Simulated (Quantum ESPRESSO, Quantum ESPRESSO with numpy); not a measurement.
# What limits the mobility in RbBr

Wanted: Fröhlich constants, polaron energies and a first estimate of mobilities in RbBr. The cell was relaxed beforehand at this level; its volume lies 11.2 % under that of the starting entry.

Program: Quantum ESPRESSO 7.5. Level of theory: DFT LDA, scalar-relativistic, plane waves, PseudoDojo stringent norm-conserving pseudopotentials. Results are calculated unless marked as measured.

This is a report of a sequence of runs, with most program output left out.

### 1. The structure

The structure is cubic, space group Pm-3m (No. 221). The conventional cell has a = 3.966 Å, b = 3.966 Å, c = 3.966 Å, α = 90.00°, β = 90.00°, γ = 90.00°. Nearest to Rb lie 8 Br at 3.44 Å. Nearest to Br lie 8 Rb at 3.44 Å. Farther neighbours and most contacts between anions are not listed.

### 2. Ground state

The self-consistent density of the unstrained cell, on which its band runs build.

Contents of scf.in:

```
 &control
    calculation='scf',
    prefix='x',
    outdir='./tmp',
    pseudo_dir='./pseudo',
    tprnfor=.true.,
    tstress=.true.,
 /
 &system
    ibrav=0,
    nat=2,
    ntyp=2,
    ecutwfc=76.0,
    occupations='fixed',
    nbnd=15,
 /
 &electrons
    conv_thr=1.0d-12,
    mixing_beta=0.7,
    electron_maxstep=100,
 /
ATOMIC_SPECIES
 Rb     85.4678  Rb.upf
 Br     79.9040  Br.upf
CELL_PARAMETERS angstrom
     3.966479231    0.000000000    0.000000000
     0.000000000    3.966479231    0.000000000
     0.000000000    0.000000000    3.966479231
ATOMIC_POSITIONS crystal
 Rb     0.000000000   0.000000000   0.000000000
 Br     0.500000000   0.500000000   0.500000000
K_POINTS automatic
 6 6 6 0 0 0
```

Command:

```
$ OMP_NUM_THREADS=1 mpirun -n 4 pw.x -nk 4 -in scf.in > scf.out
```

It took 8 s on 4 MPI ranks of Arm Neoverse V1, shared host; peak memory 0.08 GiB.

This step gave:

* free energy: -4549.3467 eV
* energy per atom: -2274.6734 eV
* volume per atom: 31.20 Å³
* pressure: 0.002 GPa
* gap on the ground-state mesh: 4.113 eV

At this level the gap is 4.11 eV on the k-mesh of the self-consistent run, which can miss the band edges.

### 3. Effective masses

Central differences along 13 directions give the curvature at each extremum. Two step lengths are used, which the caption names.

Contents of bands.in:

```
 &control
  verbosity = 'high'
    calculation='bands',
    prefix='x',
    outdir='./tmp',
    pseudo_dir='./pseudo',
 /
 &system
  nbnd = 21
    ibrav=0,
    nat=2,
    ntyp=2,
    ecutwfc=76.0,
    occupations='fixed',
 /
 &electrons
  diago_full_acc = .true.
  diago_thr_init = 1.0d-9
    conv_thr=1.0d-12,
    mixing_beta=0.7,
    electron_maxstep=100,
 /
ATOMIC_SPECIES
 Rb     85.4678  Rb.upf
 Br     79.9040  Br.upf
CELL_PARAMETERS angstrom
     3.966479231    0.000000000    0.000000000
     0.000000000    3.966479231    0.000000000
     0.000000000    0.000000000    3.966479231
ATOMIC_POSITIONS crystal
 Rb     0.000000000   0.000000000   0.000000000
 Br     0.500000000   0.500000000   0.500000000
K_POINTS crystal
 212
   0.000000000  0.000000000  0.000000000 1
   0.005050278  0.000000000  0.000000000 1
   0.000000000  0.005050278  0.000000000 1
   0.000000000  0.000000000  0.005050278 1
   0.003571086  0.003571086  0.000000000 1
   0.003571086 -0.003571086  0.000000000 1
   0.003571086  0.000000000  0.003571086 1
   0.003571086  0.000000000 -0.003571086 1
      [... 204 more points cut here ...]
```

Command:

```
$ OMP_NUM_THREADS=1 mpirun -n 4 pw.x -nk 4 -in bands.in > bands.out
```

Elapsed: 44 s, on 4 MPI ranks; peak memory 0.08 GiB; 3 min of CPU time.

Numbers from this step:

```yaml
gap: 4.113 eV
least_direct_gap_at_the_extrema: 4.268 eV
```

Principal masses from central differences at 0.008 and 0.03 1/Å; none where several bands meet, where no mass tensor could be fitted or where the gap at the point is too small for a parabola; 0.04 and 0.08 1/Å away from Γ, extrapolated to zero step, since the plane-wave count jumps with k. Band extrema:

```csv
band,point,k1,k2,k3,valleys in the zone,degeneracy,E - E_VBM (eV),direct gap there (eV),m1 (m_e),m2 (m_e),m3 (m_e),DOS mass of one valley (m_e),conductivity mass (m_e),non-parabolicity (1/eV)
conduction,Γ,0,0,0,1,1,4.113,4.268,0.283,0.283,0.283,0.283,0.283,-
conduction,M,0,0.5,0.5,3,1,5.027,5.027,0.411,0.5,0.5,0.468,0.466,-
valence,M,0,0.5,0.5,3,1,0,5.027,0.404,2.89,2.89,1.5,0.946,-
valence,Γ,0,0,0,1,3,-0.1551,4.268,-,-,-,-,-,-
```

The refined gap is 4.113 eV, within a few meV of the value on the ground-state mesh.

### 4. Deformation potentials

Levels of different cells share no zero. Differences between bands need none; single edges are taken against the potential at the nuclei and a deep semicore band.

This step: DFT LDA, scalar-relativistic, plane waves, PseudoDojo stringent norm-conserving pseudopotentials (Quantum ESPRESSO with numpy post-processing).

This step gave:

| Property | Result |
| --- | --- |
| bulk modulus | 23 GPa |
| conduction volume potential | -4.963 eV, from the deepest semicore band |
| valence volume potential | -0.795 eV, from the deepest semicore band |
| C11 | 45.4 GPa |
| C12 | 11.7 GPa |
| C44 | 11.2 GPa |
| effective acoustic potentials | 4.96 eV, electrons, as the scattering model takes them: the volume part, with a shear part where a uniaxial potential or b and d were obtained; below cubic symmetry the r.m.s. over the strain directions that were run, each counted once |
| volume deformation potential of the gap | -4.168 eV, dE_gap/dlnV |
| pressure coefficient of the gap | 181.5 meV/GPa |

Central differences at +-0.01; hydro per unit volume strain; trig: xy = yz = xz; mean over a degenerate set; potential at the nuclei: smooth potential under a Gaussian of 0.2 Å, mean over atoms; neither reference gives absolute potentials. Deformation, by row:

```csv
strain,band,point,kx (Å⁻¹),ky (Å⁻¹),kz (Å⁻¹),"dE/d(strain), from the electrostatic potential at the nuclei (eV)",the same from the deepest semicore band (eV),lowest branch less the mean (eV),highest branch less the mean (eV)
hydro,conduction,Γ,0,0,0,-3.823,-4.963,-,-
hydro,valence,M,0,-0.792,-0.792,0.345,-0.795,-,-
zz,conduction,Γ,0,0,0,-3.816,-4.997,-,-
zz,valence,M,0,-0.792,-0.792,2.042,0.861,-,-
zz,valence,M,-0.792,-0.792,0,-3.056,-4.237,-,-
trig,conduction,Γ,0,0,0,0.025,0.016,-,-
trig,valence,M,0,-0.792,-0.792,-0.009,-0.018,-,-
```

One per cent more volume, by uniform scaling, moves the gap of 4.11 eV by -42 meV.

### 5. Linear response at Γ

Polar scattering is set by the two dielectric constants and the longitudinal optical modes, which linear response at the zone centre gives.

This step: DFT LDA, scalar-relativistic, plane waves, PseudoDojo stringent norm-conserving pseudopotentials (Quantum ESPRESSO 7.5).

Contents of ph.in:

```
phonons
 &inputph
    prefix='x',
    outdir='./tmp',
    fildyn='g.dyn',
    tr2_ph=1.0d-16,
    epsil=.true.,
 /
0.000000000 0.000000000 0.000000000
```

scf.in is that of step 2.

Command:

```
$ OMP_NUM_THREADS=1 mpirun -n 4 ph.x -nk 4 -in ph.in > ph.out
```

The job ended after 2.4 min (4 MPI ranks; peak memory 0.25 GiB; 9.4 min of CPU time).

This step gave:

* Γ frequencies: -2.79, -2.79, -2.79, 89.02, 89.02, 89.02 cm⁻¹ (negative: imaginary), no sum rule, no LO-TO term
* Γ symmetry: T_1u G_15 G_4- I, T_1u G_15 G_4- I, T_1u G_15 G_4- I, T_1u G_15 G_4- I, T_1u G_15 G_4- I, T_1u G_15 G_4- I

ε∞:

```
3.17 0.00 0.00
0.00 3.17 0.00
0.00 0.00 3.17
```

Born charge (rows field, columns displacement), before the sum rule (e), principal values of the symmetric part by kind of site:

```csv
atom,atoms with these values,low,middle,high,mean
Rb1,1,1.23,1.23,1.23,1.23
Br2,1,-1.23,-1.23,-1.23,-1.23
```

In full for Br2:

```
-1.23  0.00  0.00
 0.00 -1.23  0.00
 0.00  0.00 -1.23
```

Normalised displacements of the dynamical-matrix file; no sum rule. Modes at Γ, with each element's share of the kinetic energy:

```csv
mode,frequency (cm⁻¹),symmetry,Rb %,Br %
1,-2.8,T_1u G_15 G_4- I,52,48
2,-2.8,T_1u G_15 G_4- I,52,48
3,-2.8,T_1u G_15 G_4- I,52,48
4,89.0,T_1u G_15 G_4- I,48,52
5,89.0,T_1u G_15 G_4- I,48,52
6,89.0,T_1u G_15 G_4- I,48,52
```

Displacements in mode 4 (89.0 cm⁻¹), the largest set to 1:
```
Rb1  0.00  0.93  0.00
Br2  0.00 -1.00  0.00
```

The ε∞ is isotropic, 3.17. Mean Born charge (rows field, columns displacement), before the sum rule: Rb1 1.23, Br2 -1.23 e.

### 6. Modes, infrared intensities and the static constant

The dynamical matrix is diagonalised with the sum rule, and the modes' dipoles give the ionic part of the static constant.

Contents of dynmat.in:

```
 &input
    fildyn='g.dyn',
    asr='simple',
    fileig='dynmat.eig',
    lperm=.true.,
 /
```

Command:

```
$ dynmat.x -in dynmat.in > dynmat.out
```

Wall time 0.46 s (1 thread); peak memory 0.25 GiB.

Numbers from this step:

- frequencies: 0, 0, 0, 89.06, 89.06, 89.06 cm⁻¹

Unit eigenvectors of the mass-weighted matrix after the sum rule; no LO-TO term. Modes at Γ, with each element's share of the kinetic energy:

```csv
mode,frequency (cm⁻¹),symmetry,Rb %,Br %
1,0.0,T_1u G_15 G_4- I,52,48
2,0.0,T_1u G_15 G_4- I,52,48
3,0.0,T_1u G_15 G_4- I,52,48
4,89.1,T_1u G_15 G_4- I,48,52
5,89.1,T_1u G_15 G_4- I,48,52
6,89.1,T_1u G_15 G_4- I,48,52
```

Each mode apart, no LO-TO term. Infrared lines, with heights relative to the strongest:

```csv
position (cm⁻¹),lines merged,label,"IR intensity, relative"
89,3,T_1u G_15 G_4- I,100
```

ε₀ (ions relaxed, fixed cell):

```
6.82 0.00 0.00
0.00 6.82 0.00
0.00 0.00 6.82
```

The highest mode in this list at Γ, 89.1 cm⁻¹, has its largest share on Br (52 % of the kinetic energy). The infrared spectrum is led by the line at 89 cm⁻¹ (T_1u G_15 G_4- I).

### 7. Zone-centre modes with the field of longitudinal waves

Contents of dynmat.in:

```
 &input
    fildyn='g.dyn',
    asr='simple',
    fileig='dynmat.eig',
    q(1)=1.0,
    q(2)=0.0,
    q(3)=0.0,
 /
```

Command:

```
$ dynmat.x -in dynmat.in > dynmat.out
```

Elapsed: 0.46 s, on 1 thread; peak memory 0.25 GiB.

This step gave:

```
frequencies : 0, 0, 0, 89.06, 89.06, 130.6 cm⁻¹
```

### 8. Polaron and mobility models

The masses and dielectric data now enter closed formulas: Feynman's polaron for polar coupling, and, with the potentials and the stiffness, relaxation times for acoustic, polar and impurity scattering.

This step: DFT LDA, scalar-relativistic, plane waves, PseudoDojo stringent norm-conserving pseudopotentials (Quantum ESPRESSO with numpy post-processing).

This step gave:

```
electron hydrogenic level : 82.9 meV, effective-mass donor or acceptor, conductivity mass and static constant
electron bohr radius      : 12.7 Å
```

Parabolic valleys; elastic rates added, polar scattering with in-scattering (Rode's ladder). Electrons at 300 K, model:

```csv
n = N_ionised (cm^-3),mobility (cm²/Vs),|S| (uV/K),conductivity (S/cm),power factor (uW/cm K²)
1.00e15,58.1,942,0.00931,0.00826
1.00e16,57.7,744,0.0925,0.0512
1.00e17,56.1,549,0.898,0.271
1.00e18,52.5,358,8.4,1.08
1.00e19,52.8,174,84.6,2.57
1.00e20,56.9,51,912,2.4
```

Isotropic Froehlich model, one effective LO mode; binding, v, w, mass and radius near 0 K, while the mobility takes v and w at 300 K. Polarons, by row:

```csv
carrier,Froehlich alpha,alpha hw (meV),Feynman binding energy (meV),v,w,model mass v²/w² (band masses),radius (Å),Hellwarth mobility at 300 K (cm²/Vs)
electron,2.6,42.1,43.9,3.3,2.57,1.65,43.8,38.1
hole,5.98,96.8,109,4.69,1.82,6.64,10.9,2.51
```

300 K, model. Mobility, electron, mobility against carriers:

```csv
carriers (cm^-3),"mobility, electron, mobility (cm²/Vs)"
1.0e15,58.1
1.0e16,57.7
1.0e17,56.1
1.0e18,52.5
1.0e19,52.8
1.0e20,56.9
```

Models at n = N_ionised = 1e16 cm^-3; no intervalley or optical deformation scattering. Electron mobility against temperature; values in cm²/Vs:

```csv
temperature (K),Hellwarth polaron,acoustic,polar optical,impurity,total
100,90.8,12300,252,6240,215
150,59,6720,119,9730,111
200,47.8,4370,83.8,13500,80.3
300,38.1,2380,60,21900,57.7
400,33.3,1540,50.3,31000,48
500,30.3,1110,44.5,40900,42.1
700,26.3,667,37.5,62400,34.7
```

Models at n = N_ionised = 1e16 cm^-3; no intervalley or optical deformation scattering. The hole mobility, Hellwarth polaron by temperature:

```csv
temperature (K),"hole mobility, Hellwarth polaron (cm²/Vs)"
100,4.35
150,3
200,2.68
300,2.51
400,2.44
500,2.38
700,2.28
```

Formulas: α = (e²/4πε₀ħ)(1/ε∞ − 1/ε₀)√(m/2ħω) with the density-of-states mass of one valley; Feynman's variational v and w at temperature (Ōsaka), with Hellwarth's mobility on the conductivity mass; acoustic rate ∝ D² kT g(E)/C; Brooks–Herring impurities; elastic rates added at each energy, and the polar term solved with its in-scattering on Rode's ladder of energies E ± ħω; hydrogenic level 13.6 eV · m/ε₀² on the conductivity mass. The relaxation-time rows were computed again from the same inputs, since a first pass had left out the in-scattering and read low.

The models took:

| Quantity | Value |
| --- | --- |
| masses from | DFT LDA, scalar-relativistic, plane waves, PseudoDojo stringent norm-conserving pseudopotentials  |
| coupling from | DFT LDA, scalar-relativistic, plane waves, PseudoDojo stringent norm-conserving pseudopotentials  |
| ε∞ | 3.172  |
| ε static | 6.82  |
| LO energy | 16.19 meV, effective (Hellwarth-Biaggio B) |
| longitudinal modulus | 40.8 GPa |
| potential reference | deepest semicore band  |
| electron DOS mass | 0.283 m_e, one valley and band |
| electron conductivity mass | 0.283 m_e |
| electron valleys or bands | 1  |
| electron deformation potential | 4.96 eV (0.5 at least) |
| hole DOS mass | 1.5 m_e, one valley and band |
| hole conductivity mass | 0.946 m_e |
| hole valleys or bands | 3  |

### 9. What came out

```yaml
electron_polaron: α = 2.6, binding 43.9 meV, Hellwarth mobility (polar modes) 38.1 cm²/Vs at 300 K
hole_polaron: α = 5.98, binding 109 meV, Hellwarth mobility (polar modes) 2.51 cm²/Vs at 300 K
electron_mobility_model_300_k_1e17_cm_minus3: 56.1 cm²/Vs
electron_hydrogenic_level: 82.9 meV, effective-mass donor or acceptor, conductivity mass and static constant
electron_bohr_radius: 12.7 Å
```

The relaxation-time mobilities include in-scattering, computed again from the inputs after a first pass without it. Both carriers couple with intermediate strength, and form large polarons of raised mass. No relaxation-time mobility is given for the hole: its polar coupling is too strong for a scattering picture. The continuum model cannot tell whether a carrier traps itself on a few atoms, as holes do in many halides and oxides. Two models stand side by side: the polaron model dresses the carrier and counts polar modes alone, while the relaxation-time model keeps the bare mass and adds acoustic and impurity scattering, so their mobilities need not agree. Hellwarth's formula also reads low where kT is well under the phonon energy, by about 3kT/2ħω. For electrons at 300 K and 1e16 cm⁻³ the polar optical scattering limits the model's mobility. These are closed-form models on parabolic, isotropic bands, good for trends. They leave out intervalley, optical deformation and piezoelectric scattering, so where polar coupling is weak the mobilities can be several times too high, for holes up to ten times. Semilocal functionals usually give gaps that are too small, and light masses that are too light along with them. Spin–orbit coupling is left out, which can shift and split bands of the heavier elements.

[Launcher and loader lines and one remark on files are left out of these logs.]

[Logs are printed without paths, hosts, clocks, repeated set-up lines and the standing remarks that a program may print on its own settings, such as how far it seeks lower states.]

[Hosts, paths, dates, database ids (printed as entryN), source tags and the programs' standing remarks are cut or masked in the printed files.]
